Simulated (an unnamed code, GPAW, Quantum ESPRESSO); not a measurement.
# Bands by layer and vacuum level of monolayer T-PtSe2, part 7 of 9

How far below the vacuum do the levels of monolayer T-PtSe2 lie, and where along the normal do they sit?

From the literature, measured:
- Band energy, valence band maximum of the first layer, energy below the Fermi level: 1.47 eV (scanning tunnelling spectroscopy; MBE-grown first layer on HOPG; 77 K; Relative to the Fermi level, which depends on substrate and doping; not an intrinsic band energy). “Precise Layer-Dependent Electronic Structure of MBE-Grown PtSe2”, 2021, arxiv:2105.03334.
- Work function, average local work function of 1H domains: 4.82 eV (STM I(z) spectroscopy; 1H domains in patterned 1H/1T monolayer on Pt(111); Local work function from STM I(z) spectra, averaged over small 1H domains in a patterned, Se-deficient 1H/1T film on Pt(111); free-standing 1H unstable.). “Intrinsically patterned two-dimensional materials for selective adsorption of molecules and nanoclusters”, 2020, arxiv:2004.02433.
- Band energy, conduction band minimum above the Fermi level, 1 ML: 0.24 eV (scanning tunnelling spectroscopy; MBE-grown monolayer islands on bilayer graphene; relative to Fermi level, set by substrate work function and charge transfer from graphene; average over islands). “Atomic-layer controlled THz Spintronic emission from Epitaxially grown Two dimensional PtSe2/ferromagnet heterostructures”, 2023, arxiv:2305.06895.

unnamed code, Quantum ESPRESSO 7.5 and GPAW 26.7.0; DFT, PBEsol, plane-wave PAW, default files, scalar-relativistic (the session's first sound run).

So far, gap on the k-mesh (eV): step 3 (relaxation, PBEsol) 1.68; step 4 (bands by layer, PBEsol) 1.40; step 5 (with spin–orbit coupling, PBEsol spin-orbit) 1.26; step 6 (with LDA) 1.35; step 7 (the same cell in Quantum ESPRESSO) 1.40.

## Step 10: Quantum ESPRESSO: bands

Level of this step: DFT, PBEsol, plane waves, ultrasoft GBRV pseudopotentials, scalar-relativistic (Quantum ESPRESSO).

The bands are solved at chosen points on the fixed potential, and their plane-wave coefficients give each state's share by layer.

bands.in reads:

```
&control
  calculation = 'bands'
  prefix = 'pes'
  outdir = './tmp'
  pseudo_dir = './pp'
  verbosity = 'high'
/
&system
  ibrav = 0
  nat = 3
  ntyp = 2
  ecutwfc = 40.0
  ecutrho = 200.0
  occupations = 'smearing'
  nbnd = 22
  smearing = 'fd'
  degauss = 0.00147
/
&electrons
  conv_thr = 3e-09
  mixing_beta = 0.3
  electron_maxstep = 120
  mixing_mode = 'local-TF'
  diago_full_acc = .true.
/
ATOMIC_SPECIES
Se 78.9710 se_pbesol_v1.uspp.F.UPF
Pt 195.0840 pt_pbesol_v1.4.uspp.F.UPF
CELL_PARAMETERS angstrom
 3.724000000 0.000000000 0.000000000
 -1.862000000 3.225078604 0.000000000
 0.000000000 0.000000000 17.531000000
ATOMIC_POSITIONS crystal
Se 0.333333333 0.666666667 0.572858341
Pt 0.000000000 0.000000000 0.500000000
Se 0.666666667 0.333333333 0.427141659
K_POINTS crystal
48
 0.33333333 0.33333333 0.00000000 1
 0.31666667 0.31666667 0.00000000 1
 0.30000000 0.30000000 0.00000000 1
 0.28333333 0.28333333 0.00000000 1
 0.26666667 0.26666667 0.00000000 1
 0.25000000 0.25000000 0.00000000 1
 ! [... 40 more points ...]
 0.36666667 0.26666667 0.00000000 1
 0.35000000 0.30000000 0.00000000 1
```

Run with:

```
> OMP_NUM_THREADS=1 mpirun -n 4 pw.x -nk 4 -in bands.in > bands.out
```

The program printed:

```text
[banner, memory and clock lines left out]
Program PWSCF v.7.5 starts

          URL

     Atomic positions and unit cell read from directory:
     ./tmp/pes.save/

     Message from routine setup:
     using ibrav=0 with symmetry is DISCOURAGED, use correct ibrav instead

     G-vector sticks info

     bravais-lattice index     =            0
     lattice parameter (alat)  =       7.0373  a.u.
     unit-cell volume          =    1420.8665 (a.u.)^3
     number of atoms/cell      =            3
     number of atomic types    =            2
     number of electrons       =        28.00
     number of Kohn-Sham states=           22
     kinetic-energy cutoff     =      40.0000  Ry
     charge density cutoff     =     200.0000  Ry
     Exchange-correlation= SLA  PW   PSX  PSC
                           (   1   4  10   8   0   0   0)

     celldm(1)=   7.037340  celldm(2)=   0.000000  celldm(3)=   0.000000
     celldm(4)=   0.000000  celldm(5)=   0.000000  celldm(6)=   0.000000

     crystal axes: (cart. coord. in units of alat)
               a(1) = (   1.000000   0.000000   0.000000 )
               a(2) = (  -0.500000   0.866025   0.000000 )
               a(3) = (   0.000000   0.000000   4.707573 )

     reciprocal axes: (cart. coord. in units 2 pi/alat)
               b(1) = (  1.000000  0.577350 -0.000000 )
               b(2) = (  0.000000  1.154701  0.000000 )
               b(3) = (  0.000000 -0.000000  0.212424 )

     PseudoPot. # 1 for Se read from file:
     ./pp/se_pbesol_v1.uspp.F.UPF
     Pseudo is Ultrasoft + core correction, Zval =  6.0
     Generated by new atomic code, or converted to UPF format
     Using radial grid of  877 points,  6 beta functions with:
                l(1) =   0
                l(2) =   0
                l(3) =   1
                l(4) =   1
                l(5) =   2
                l(6) =   2
     Q(r) pseudized with  8 coefficients,  rinner =    1.300   1.300   1.300
                                                       1.300   1.300

     PseudoPot. # 2 for Pt read from file:
     ./pp/pt_pbesol_v1.4.uspp.F.UPF
     Pseudo is Ultrasoft + core correction, Zval = 16.0
     Generated by new atomic code, or converted to UPF format
     Using radial grid of  985 points,  6 beta functions with:
                l(1) =   0
                l(2) =   0
                l(3) =   1
                l(4) =   1
                l(5) =   2
                l(6) =   2
     Q(r) pseudized with  8 coefficients,  rinner =    1.300   1.300   1.300
                                                       1.300   1.300

     atomic species   valence    mass     pseudopotential
     Se                6.00    78.97100     Se( 1.00)
     Pt               16.00   195.08400     Pt( 1.00)

     12 Sym. Ops., with inversion, found

                                    s                        frac. trans.

      isym =  1     identity

 cryst.   s( 1) = (     1          0          0      )
                  (     0          1          0      )
                  (     0          0          1      )

 cart.    s( 1) = (  1.0000000 -0.0000000  0.0000000 )
                  (  0.0000000  1.0000000  0.0000000 )
                  (  0.0000000  0.0000000  1.0000000 )

      isym =  2     180 deg rotation - cart. axis [1,0,0]

 cryst.   s( 2) = (     1          0          0      )
                  (    -1         -1          0      )
                  (     0          0         -1      )

 cart.    s( 2) = (  1.0000000 -0.0000000  0.0000000 )
                  (  0.0000000 -1.0000000  0.0000000 )
                  (  0.0000000  0.0000000 -1.0000000 )

      isym =  3     120 deg rotation - cryst. axis [0,0,1]

 cryst.   s( 3) = (     0          1          0      )
                  (    -1         -1          0      )
                  (     0          0          1      )

 cart.    s( 3) = ( -0.5000000 -0.8660254  0.0000000 )
                  (  0.8660254 -0.5000000  0.0000000 )
                  (  0.0000000  0.0000000  1.0000000 )

      isym =  4     120 deg rotation - cryst. axis [0,0,-1]

 cryst.   s( 4) = (    -1         -1          0      )
                  (     1          0          0      )
                  (     0          0          1      )

 cart.    s( 4) = ( -0.5000000  0.8660254  0.0000000 )
                  ( -0.8660254 -0.5000000  0.0000000 )
                  (  0.0000000  0.0000000  1.0000000 )

      isym =  5     180 deg rotation - cryst. axis [0,1,0]

 cryst.   s( 5) = (    -1         -1          0      )
[...]
cart.    s( 5) = ( -0.5000000 -0.8660254  0.0000000 )
[...]
isym =  6     180 deg rotation - cryst. axis [1,1,0]

 cryst.   s( 6) = (     0          1          0      )
[...]
cart.    s( 6) = ( -0.5000000  0.8660254  0.0000000 )
[...]
isym =  7     inversion

 cryst.   s( 7) = (    -1          0          0      )
[...]
cart.    s( 7) = ( -1.0000000  0.0000000  0.0000000 )
[...]
isym =  8     inv. 180 deg rotation - cart. axis [1,0,0]

 cryst.   s( 8) = (    -1          0          0      )
[...]
cart.    s( 8) = ( -1.0000000  0.0000000  0.0000000 )
[...]
isym =  9     inv. 120 deg rotation - cryst. axis [0,0,1]

 cryst.   s( 9) = (     0         -1          0      )
[...]
cart.    s( 9) = (  0.5000000  0.8660254  0.0000000 )
[...]
isym = 10     inv. 120 deg rotation - cryst. axis [0,0,-1]

 cryst.   s(10) = (     1          1          0      )
[...]
cart.    s(10) = (  0.5000000 -0.8660254  0.0000000 )
[...]
isym = 11     inv. 180 deg rotation - cryst. axis [0,1,0]

 cryst.   s(11) = (     1          1          0      )
                  (     0         -1          0      )
                  (     0          0          1      )

 cart.    s(11) = (  0.5000000  0.8660254  0.0000000 )
                  (  0.8660254 -0.5000000  0.0000000 )
                  (  0.0000000  0.0000000  1.0000000 )

      isym = 12     inv. 180 deg rotation - cryst. axis [1,1,0]

 cryst.   s(12) = (     0         -1          0      )
                  (    -1          0          0      )
                  (     0          0          1      )

 cart.    s(12) = (  0.5000000 -0.8660254  0.0000000 )
                  ( -0.8660254 -0.5000000  0.0000000 )
                  (  0.0000000  0.0000000  1.0000000 )

   Cartesian axes

     site n.     atom                  positions (alat units)
         1        Se     tau(   1) = (  -0.0000000   0.5773503   2.6967722  )
[...]
k(   13) = (   0.1333333   0.2309401   0.0000000), wk =   0.0416667
        k(   14) = (   0.1166667   0.2020726   0.0000000), wk =   0.0416667
        k(   15) = (   0.1000000   0.1732051   0.0000000), wk =   0.0416667
        k(   16) = (   0.0833333   0.1443376   0.0000000), wk =   0.0416667
[...]
cryst. coord.
[...]
k(   41) = (   0.4666667   0.0666667   0.0000000), wk =   0.0416667
        k(   42) = (   0.4500000   0.1000000   0.0000000), wk =   0.0416667
        k(   43) = (   0.4333333   0.1333333   0.0000000), wk =   0.0416667
        k(   44) = (   0.4166667   0.1666667   0.0000000), wk =   0.0416667
        k(   45) = (   0.4000000   0.2000000   0.0000000), wk =   0.0416667
        k(   46) = (   0.3833333   0.2333333   0.0000000), wk =   0.0416667
        k(   47) = (   0.3666667   0.2666667   0.0000000), wk =   0.0416667
        k(   48) = (   0.3500000   0.3000000   0.0000000), wk =   0.0416667

     Dense  grid:    67793 G-vectors     FFT dimensions: (  32,  32, 150)

     Smooth grid:    48499 G-vectors     FFT dimensions: (  30,  30, 135)

     The potential is recalculated from file :
     ./tmp/pes.save/charge-density

     negative rho (up, down):  1.737E-01 0.000E+00
     Starting wfcs are   20 randomized atomic wfcs +    2 random wfcs

     Band Structure Calculation
     Davidson diagonalization with overlap

     Computing kpt #:     1  of    12 on this pool

     Computing kpt #:     2  of    12 on this pool

     Computing kpt #:     3  of    12 on this pool

     Computing kpt #:     4  of    12 on this pool

     Computing kpt #:     5  of    12 on this pool

     Computing kpt #:     6  of    12 on this pool

     Computing kpt #:     7  of    12 on this pool

     Computing kpt #:     8  of    12 on this pool

     Computing kpt #:     9  of    12 on this pool

     Computing kpt #:    10  of    12 on this pool

     Computing kpt #:    11  of    12 on this pool

     Computing kpt #:    12  of    12 on this pool

     ethr =  1.07E-11,  avg # of iterations = 81.2

     End of band structure calculation

          k = 0.3333 0.5774 0.0000 (  6111 PWs)   bands (ev):

   -54.0104 -54.0104 -53.9093 -13.6491 -13.6491  -6.6352  -6.2259  -6.2259
    -4.7017  -4.7017  -3.8167  -3.4555  -2.1990  -2.1990   0.6435   0.6435
     5.0535   7.0582   7.0582   7.6269   7.7075   8.3276

          k = 0.3167 0.5485 0.0000 (  6111 PWs)   bands (ev):

   -54.0109 -54.0097 -53.9093 -13.6634 -13.6432  -6.6791  -6.2183  -6.1664
    -4.7221  -4.7002  -3.8027  -3.4492  -2.2909  -2.1074   0.5621   0.7410
     5.0426   6.8055   7.2149   7.6693   7.7237   8.1220

          k = 0.3000 0.5196 0.0000 (  6109 PWs)   bands (ev):

   -54.0114 -54.0091 -53.9093 -13.6973 -13.6356  -6.7456  -6.2066  -6.0469
    -4.7646  -4.7161  -3.7591  -3.4198  -2.3982  -1.9975   0.4936   0.8482
     5.0208   6.4961   7.3306   7.5471   7.8475   7.9427

          k = 0.2833 0.4907 0.0000 (  6105 PWs)   bands (ev):

   -54.0116 -54.0084 -53.9094 -13.7523 -13.6263  -6.7837  -6.1946  -5.9253
    -4.8237  -4.7472  -3.6898  -3.3566  -2.5071  -1.8765   0.4402   0.9482
     4.9990   6.2061   7.1488   7.5753   7.8491   7.8811

          k = 0.2667 0.4619 0.0000 (  6093 PWs)   bands (ev):

   -54.0117 -54.0078 -53.9094 -13.8284 -13.6152  -6.7804  -6.1867  -5.8247
    -4.8881  -4.7876  -3.6078  -3.2565  -2.5964  -1.7509   0.4032   1.0248
     4.9830   5.9551   6.8255   7.5541   7.8165   7.8576

          k = 0.2500 0.4330 0.0000 (  6077 PWs)   bands (ev):

   -54.0117 -54.0071 -53.9095 -13.9241 -13.6025  -6.7348  -6.1878  -5.7567
    -4.9445  -4.8318  -3.5364  -3.1212  -2.6367  -1.6271   0.3835   1.0643
     4.9758   5.7498   6.4918   7.3429   7.6221   7.7914

          k = 0.2333 0.4041 0.0000 (  6087 PWs)   bands (ev):

   -54.0114 -54.0065 -53.9096 -14.0365 -13.5883  -6.6515  -6.2019  -5.7251
    -4.9810  -4.8770  -3.4994  -2.9547  -2.5997  -1.5101   0.3823   1.0579
     4.9790   5.5884   6.1679   7.0723   7.3396   7.7061

          k = 0.2167 0.3753 0.0000 (  6077 PWs)   bands (ev):

   -54.0110 -54.0059 -53.9097 -14.1619 -13.5727  -6.5396  -6.2302  -5.7255
    -4.9904  -4.9234  -3.4981  -2.7616  -2.4833  -1.4047   0.4015   1.0037
     4.9933   5.4609   5.8610   6.7910   7.0835   7.6730

          k = 0.2000 0.3464 0.0000 (  6083 PWs)   bands (ev):

[...]
5.0178   5.3502   5.5758   6.5138   6.8692   7.6947

          k = 0.1833 0.3175 0.0000 (  6075 PWs)   bands (ev):

[...]
5.0411   5.2390   5.3257   6.2462   6.6966   7.4762

          k = 0.1667 0.2887 0.0000 (  6063 PWs)   bands (ev):

[...]
4.9704   5.1165   5.2040   5.9906   6.5520   7.1556

          k = 0.1500 0.2598 0.0000 (  6059 PWs)   bands (ev):

[...]
4.7699   4.9818   5.2435   5.7508   6.4003   6.8888

          k = 0.1333 0.2309 0.0000 (  6059 PWs)   bands (ev):

[...]
4.5592   4.8404   5.2978   5.5520   6.1943   6.7108

          k = 0.1167 0.2021 0.0000 (  6043 PWs)   bands (ev):

[...]
4.3575   4.6995   5.2055   5.5325   5.9340   6.6098

          k = 0.1000 0.1732 0.0000 (  6033 PWs)   bands (ev):

[...]
4.1649   4.5648   5.0085   5.6419   5.6515   6.5445

          k = 0.0833 0.1443 0.0000 (  6019 PWs)   bands (ev):

[...]
3.9793   4.4406   4.8114   5.3646   5.7622   6.4919

[...]
k = 0.4667 0.3464 0.0000 (  6092 PWs)   bands (ev):

[...]
3.7001   5.2253   6.6309   7.0574   7.4653   7.5333

          k = 0.4500 0.3753 0.0000 (  6077 PWs)   bands (ev):

[...]
3.8757   5.5096   6.7577   7.0916   7.3680   7.6066

          k = 0.4333 0.4041 0.0000 (  6077 PWs)   bands (ev):

[...]
4.1014   5.8220   6.9451   7.0887   7.2788   7.7152

          k = 0.4167 0.4330 0.0000 (  6081 PWs)   bands (ev):

[...]
4.3544   6.1221   6.9782   7.1887   7.3115   7.8690

          k = 0.4000 0.4619 0.0000 (  6097 PWs)   bands (ev):

   -54.0126 -54.0074 -53.9094 -13.7246 -13.6605  -7.0745  -6.1760  -5.5078
    -4.7948  -4.7137  -3.6926  -3.5106  -2.3785  -2.1288   0.6621   1.0131
     4.6046   6.3930   6.8624   7.4001   7.4575   8.0823

          k = 0.3833 0.4907 0.0000 (  6109 PWs)   bands (ev):

   -54.0121 -54.0082 -53.9094 -13.6936 -13.6591  -6.9468  -6.2022  -5.7336
    -4.7524  -4.7425  -3.7355  -3.4815  -2.3478  -2.0937   0.5729   0.9247
     4.8168   6.6388   6.8040   7.5040   7.7082   8.2652

          k = 0.3667 0.5196 0.0000 (  6115 PWs)   bands (ev):

   -54.0115 -54.0090 -53.9093 -13.6680 -13.6569  -6.8130  -6.2191  -5.9598
    -4.7350  -4.7207  -3.7752  -3.4617  -2.3147  -2.0956   0.5452   0.8299
     4.9621   6.8243   6.8646   7.6040   7.9186   8.1666

          k = 0.3500 0.5485 0.0000 (  6115 PWs)   bands (ev):

   -54.0110 -54.0097 -53.9093 -13.6537 -13.6519  -6.6916  -6.2267  -6.1444
    -4.7165  -4.7025  -3.8050  -3.4549  -2.2678  -2.1320   0.5729   0.7344
     5.0350   6.9179   7.0497   7.6787   7.7885   8.1518

     XML data file, pseudopotentials, collected wavefunctions

```

A(k,E), total over k along the path and E. Zero: valence-band maximum.

Values in eV⁻¹, 12 rows by 16 columns, each cell a mean:
```
0.0 0.0 0.0 0.1 0.5 1.3 1.9 1.6 0.9 0.4 0.9 0.9 0.9 0.9 0.1 0.0
0.0 0.0 0.0 0.0 0.1 0.1 0.3 0.2 0.1 0.1 0.1 0.1 0.1 0.1 0.0 0.0
0.1 0.2 0.1 0.1 0.5 1.4 1.8 1.7 0.9 0.9 0.9 1.1 1.6 1.2 0.2 0.1
1.8 1.6 1.7 1.8 1.4 0.5 0.1 0.2 0.9 0.7 0.9 0.8 0.3 0.7 1.6 1.8
0.1 0.1 0.1 0.2 0.2 0.1 0.1 0.1 0.2 0.4 0.1 0.1 0.0 0.0 0.1 0.1
0.2 0.8 0.9 1.7 2.7 2.6 2.6 2.6 2.6 2.4 1.1 0.2 0.1 0.1 0.1 0.2
1.7 1.1 1.7 1.1 0.2 0.8 1.1 1.0 0.4 0.4 1.7 1.8 1.2 1.8 1.8 1.8
1.8 1.8 1.1 0.9 1.0 0.4 0.3 0.3 0.8 1.0 1.0 2.3 3.4 2.3 1.8 1.8
1.9 1.7 1.2 1.4 1.8 1.8 1.7 1.7 1.8 1.2 1.1 1.3 0.6 1.3 1.8 1.9
0.5 1.3 1.7 1.5 0.7 0.2 0.2 0.2 0.4 1.6 1.9 1.7 2.0 1.6 1.2 0.6
2.4 1.8 1.8 1.8 2.2 2.6 2.7 2.6 2.5 1.9 1.6 0.8 0.5 0.7 1.2 2.3
0.1 0.1 0.1 0.1 0.1 0.1 0.1 0.1 0.1 0.1 0.1 0.7 0.9 0.9 0.6 0.1
```
Columns: k along the path (Å⁻¹) from 0 to 2.66; rows upwards: E (eV) from -6.80 to 5.37.

Peaks of A(k,E) at the labelled points: for each region the eleven nearest the zero at most, each over 6 % of that point's highest, and the highest may be left out; weight and spread sum the levels within three half widths or 0.3 eV, so near peaks share levels. Peaks of the spectral function, the first 40 of 73 rows:

```tsv
point	weight on	E (eV)	A (1/eV)	weight near the peak	rms spread of levels (eV)
K	total	-5.44	4.295	1	0
K	total	-5.04	8.068	2	0
K	total	-3.5	7.967	2	0
K	total	-2.62	4.261	1	0
K	total	-2.26	4.239	1	0
K	total	-1	7.968	2	0
K	total	1.84	7.962	2	0
K	top	-5.44	0.156	0.036	0
K	top	-5.04	0.261	0.064	0
K	top	-3.5	0.749	0.189	0
K	top	-2.26	0.357	0.088	0
K	top	-1	0.713	0.179	0
K	top	1.84	0.97	0.244	0
K	middle	-5.44	1.248	0.284	0
K	middle	-5.04	2.956	0.734	0
K	middle	-3.5	4.724	1.19	0
K	middle	-2.62	2.477	0.607	0
K	middle	-2.28	0.414	0.066	0
K	middle	-1	4.272	1.074	0
K	middle	1.84	2.699	0.678	0
Γ	total	-5.3	8.706	3	0.075
Γ	total	-5.18	5.736	3	0.075
Γ	total	-2.94	7.984	2	0
Γ	total	-1.18	4.105	1	0
Γ	total	-0.58	4.218	1	0
Γ	total	-0.06	8.038	2	0
Γ	total	3.06	7.993	2	0
Γ	total	4.56	4.106	1	0
Γ	total	5.2	4.444	1	0
Γ	top	-5.16	0.537	0.152	0.055
Γ	top	-1.18	0.446	0.107	0
Γ	top	-0.58	0.896	0.222	0
Γ	top	-0.06	0.53	0.128	0
Γ	top	3.06	0.641	0.16	0
Γ	top	4.56	1.111	0.275	0
Γ	top	5.2	0.799	0.186	0
Γ	middle	-5.3	5.144	1.667	0.071
Γ	middle	-2.94	5.347	1.342	0
Γ	middle	-1.18	0.973	0.236	0
Γ	middle	-0.58	1.03	0.249	0
```

Levels are drawn here with a half width of 0.08 eV, so heights of A(k,E) don't compare between steps with other widths.

[end of part 7 of 9]

[Logs are printed without paths, hosts, clocks, repeated set-up lines and the standing remarks that a program may print on its own settings, such as how far it seeks lower states.]

[Hosts, paths, dates, database ids (printed as entryN), source tags and the programs' standing remarks are cut or masked in the printed files.]

[Maps of the electrostatic potential energy from the unnamed code leave out the sawtooth potential of an applied field or a dipole correction, so their vacuum need not be flat; work functions include it.]
